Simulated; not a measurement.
# H_i (bond centre, by S) in MgSc2S4 (Fd-3m): charge-transition levels and formation energies, part 2 of 2

Wanted: the transition levels of a hydrogen interstitial in MgSc2S4 (Fd-3m), from a cell of 56 host atoms with 1 H put in.

Place-levels on PBEsol runs: charge-transition levels and formation energies with image-charge correction and potential alignment at the atomic sites.

So far: Starting point; Charge states; Levels against the band edges, PBEsol.

**3. Levels against the band edges, PBEsol (continued)**

Levels between the charges placed, in eV above the valence top:

```
        gap (eV)  (+1/0)  (0/−1)
PBEsol      1.46    1.48    1.46
```

Corrections by state:

```
charge  moment (μB)  image terms and alignment (eV)  band filling (eV)  ε used  over the lowest of its charge, as the program ranks them, band filling apart (eV)
    +1          0.0                           0.100                  -   15.67                                                                              0.000
     0          1.0                           0.000             -0.239       -                                                                              0.000
    −1          0.0                           0.026             -0.663   15.67                                                                              0.000
    −1          2.0                           0.024                  -   15.67                                                                              0.098
```

The charged structures listed were also run neutral, and place-levels reads from each pair, by the potential or the spins, how wide the charge is by which they differ; that can be the carrier of either run.

```
charge  rms radius (Å)  spread where it is widest against the cell (Å)  wide from (Å)  reading
    +1             6.6                                            3.82           1.83     wide
    −1             6.7                                            3.85           1.83     wide
```

The neutral runs of these pairs need not share the spin of the lowest neutral state, and very wide values only mean spread over the cell.

From the program's caveats on the states, each cut to its opening words:

- charge +1: it parts from the run at its places by a charge that spreads by about 3.8 Å along one vector (1.8 Å or more is wide), by its potential at epsilon 6.61, taken [...]
- charge +1: its alignment with the host at atomic sites is doubtful: the mean over the far sites moves by -0.0807 eV from their farther parts to their nearer, more than [...]
- charge +1: the far atoms show a dipole or second moment of the defect's charge, for which the correction takes or leaves out 0.054 eV: further moments aren't read, and [...]
- charge 0 (1 μB): a band-filling correction moves a carrier to the host's band edge, which changes its energy by -0.239 eV
- charge 0 (1 μB): its alignment with the host at atomic sites is doubtful: the mean over the far sites moves by -0.0882 eV from their farther parts to their nearer, more than [...]
- charge 0 (1 μB): the far atoms show a dipole or second moment of the defect's charge, for which the correction takes or leaves out 0.052 eV: further moments aren't read, and [...]
- charge −1: it parts from the run at its places by a charge that spreads by about 3.9 Å along one vector (1.8 Å or more is wide), by its potential at epsilon 6.61, taken [...]
- charge −1: a band-filling correction moves a carrier to the host's band edge, which changes its energy by -0.663 eV
- charge −1: its alignment with the host at atomic sites is doubtful: the mean over the far sites moves by -0.0998 eV from their farther parts to their nearer, more than [...]
- charge −1: the far atoms show a dipole or second moment of the defect's charge, for which the correction takes or leaves out 0.053 eV: further moments aren't read, and [...]
- charge −1 (2 μB): it parts from the run at its places by a charge that spreads by about 4.4 Å along one vector (1.8 Å or more is wide), by its potential at epsilon 6.61, taken [...]
- charge −1 (2 μB): its alignment with the host at atomic sites is doubtful: the mean over the far sites moves by -0.0994 eV from their farther parts to their nearer, more than [...]
- charge −1 (2 μB): its moments are held at its close (magnetization.spin_locking), by a field of 0.056 eV a Bohr magneton, and its energy and levels are of the state that this [...]

Formation energies (eV), elemental references (Δμ(H) = 0.00 eV):

```
charge  Fermi level at the valence top  at the conduction bottom
    +1                           -0.30                      1.17
     0                            1.18                      1.18
    −1                            2.64                      1.18
```

**4. The same at the relaxations' own k-points**

The relaxations' own energies give the levels at their sampling, for comparison.

Contents of levels.relax_mesh.yaml:

```yaml
host:
  run: host.relax.run
  levels_from: { run: edges.relax.run }
states: [qm1.relax.run, q0_M1.relax.run, qp1.relax.run, qm1_M2.relax.run]
chemical_potentials:
  H:
    energy: -15.609288
    dataset: "<sha256 of the dataset>"
```

Started as:

```sh
> dft place-levels levels.relax_mesh.yaml -- --threads 4 --pin off --max-ram 7536MiB
```

The program printed:

```text
[...]
formation energy of charge +1: -0.305 eV with the Fermi level at the valence edge
formation energy of charge 0: +1.173 eV with the Fermi level at the valence edge
formation energy of charge -1: +2.636 eV with the Fermi level at the valence edge
  edges by pbesol of host.levels_from (edges.relax.run), its mesh sampled to repeats of 37.41 Å (the valence edge +0.132 eV and the conduction edge -0.382 eV from those of the host's own run), gap 1.464 eV; the host is sampled to repeats of 14.96 Å
[... the lines on each state left out ...]
```

Elapsed: 0.16 s, on 4 threads of Arm Neoverse V1, shared host.

Levels between neighbouring charges, in eV above the valence top:

|  | gap (eV) | (+1/0) | (0/−1) |
| --- | --- | --- | --- |
| one point at (¼, ¼, ¼) | 1.46 | 1.48 | 1.46 |
| a 2×2×2 shifted mesh | 1.46 | 1.48 | 1.46 |

Going from one point at (¼, ¼, ¼) to a 2×2×2 shifted mesh moves formation energies against the elements by up to 0.01 eV; band-filling terms, which differ between samplings, are in these energies.

**5. A changed set-up**

In this try the input is made faulty on purpose, to show what that does.

Another version of the file is tried.

levels.try1.yaml is levels.point.yaml with these lines changed:

```diff
-states: [qm1.point.run, q0_M1.point.run, qp1.point.run, qm1_M2.point.run]
+states: [qm1.relax.run, q0_M1.point.run, qp1.point.run, qm1_M2.point.run]
-  qm1.point.run: qm1.relax.run
```

Started as:

```sh
> dft place-levels levels.try1.yaml -- --threads 4 --pin off --max-ram 7536MiB
```

The program printed:

```text
Error: states: the states of charge -1 and +0 were not made alike: the mesh or its shifts (kpoints.further_shifts), scf.occupations
```

Elapsed: 0.4 s, on 4 threads of Arm Neoverse V1, shared host.

The change: a state from another k-mesh.

No levels were formed: the file was rejected.

**6. Outcome**

```yaml
gap_of_the_host: 1.46 eV (PBEsol)
level_plus_1_over_0: 1.48 eV above the valence top, past the conduction bottom, not a change between lowest states (1.71 eV above the valence top without the band-filling term)
level_0_minus_1: 1.46 eV above the valence top, at the conduction bottom, not a change between lowest states (1.89 eV above the valence top without the band-filling term)
lowest_of_the_charges_placed_just_above_the_valence_top_0p02_ev: +1
lowest_of_the_charges_placed_just_below_the_conduction_bottom_0p02_ev: +1
lowest_formation_energy_at_mid_gap_of_the_charges_run_elemental_references: 0.43 eV
```

What this shows: Of the charges placed (−1, 0 and +1), +1 is the lowest from 0.02 eV above the valence top to 0.02 eV below the conduction bottom, a gap of 1.46 eV. Charges above +1 were not placed, so these runs say nothing of levels that involve them. States placed: +1 at 0 μB; 0 at 1 μB; −1 at 0 μB and 2 μB. Other spin states or structures, where not listed, weren't placed. The program finds carriers beyond a band edge of the host and adds a band-filling term at charge −1 (-0.66 eV) and 0 (-0.24 eV); steps to such a charge show no bound level, and a defect level inside a band would be read the same way. H is taken at its element; compounds, which aren't counted here, bound the chemical potentials and would shift these formation energies. Going from one point at (¼, ¼, ¼) to a 2×2×2 shifted mesh moves formation energies against the elements by up to 0.01 eV; band-filling terms, which differ between samplings, are in these energies. The program doubts the alignment of potentials for at least one state, a sign that the cell is small. Limits: PBEsol makes the gap too small and tends to spread out bound carriers.

[Logs are printed without paths, hosts, clocks, repeated set-up lines and the standing remarks that a program may print on its own settings, such as how far it seeks lower states.]

[Hosts, paths, dates, database ids (printed as entryN), source tags and the programs' standing remarks are cut or masked in the printed files.]

[Where a table of states has a column of steps, it counts the stored structures, which are thinned; the runs took as many ionic steps or more.]

[A defect's name tells the site on which it was built; relaxed atoms can leave that site.]

[For some hosts the program warned that the k-mesh of the response run may be too coarse for force constants and the static dielectric constant; such warnings are not shown here.]
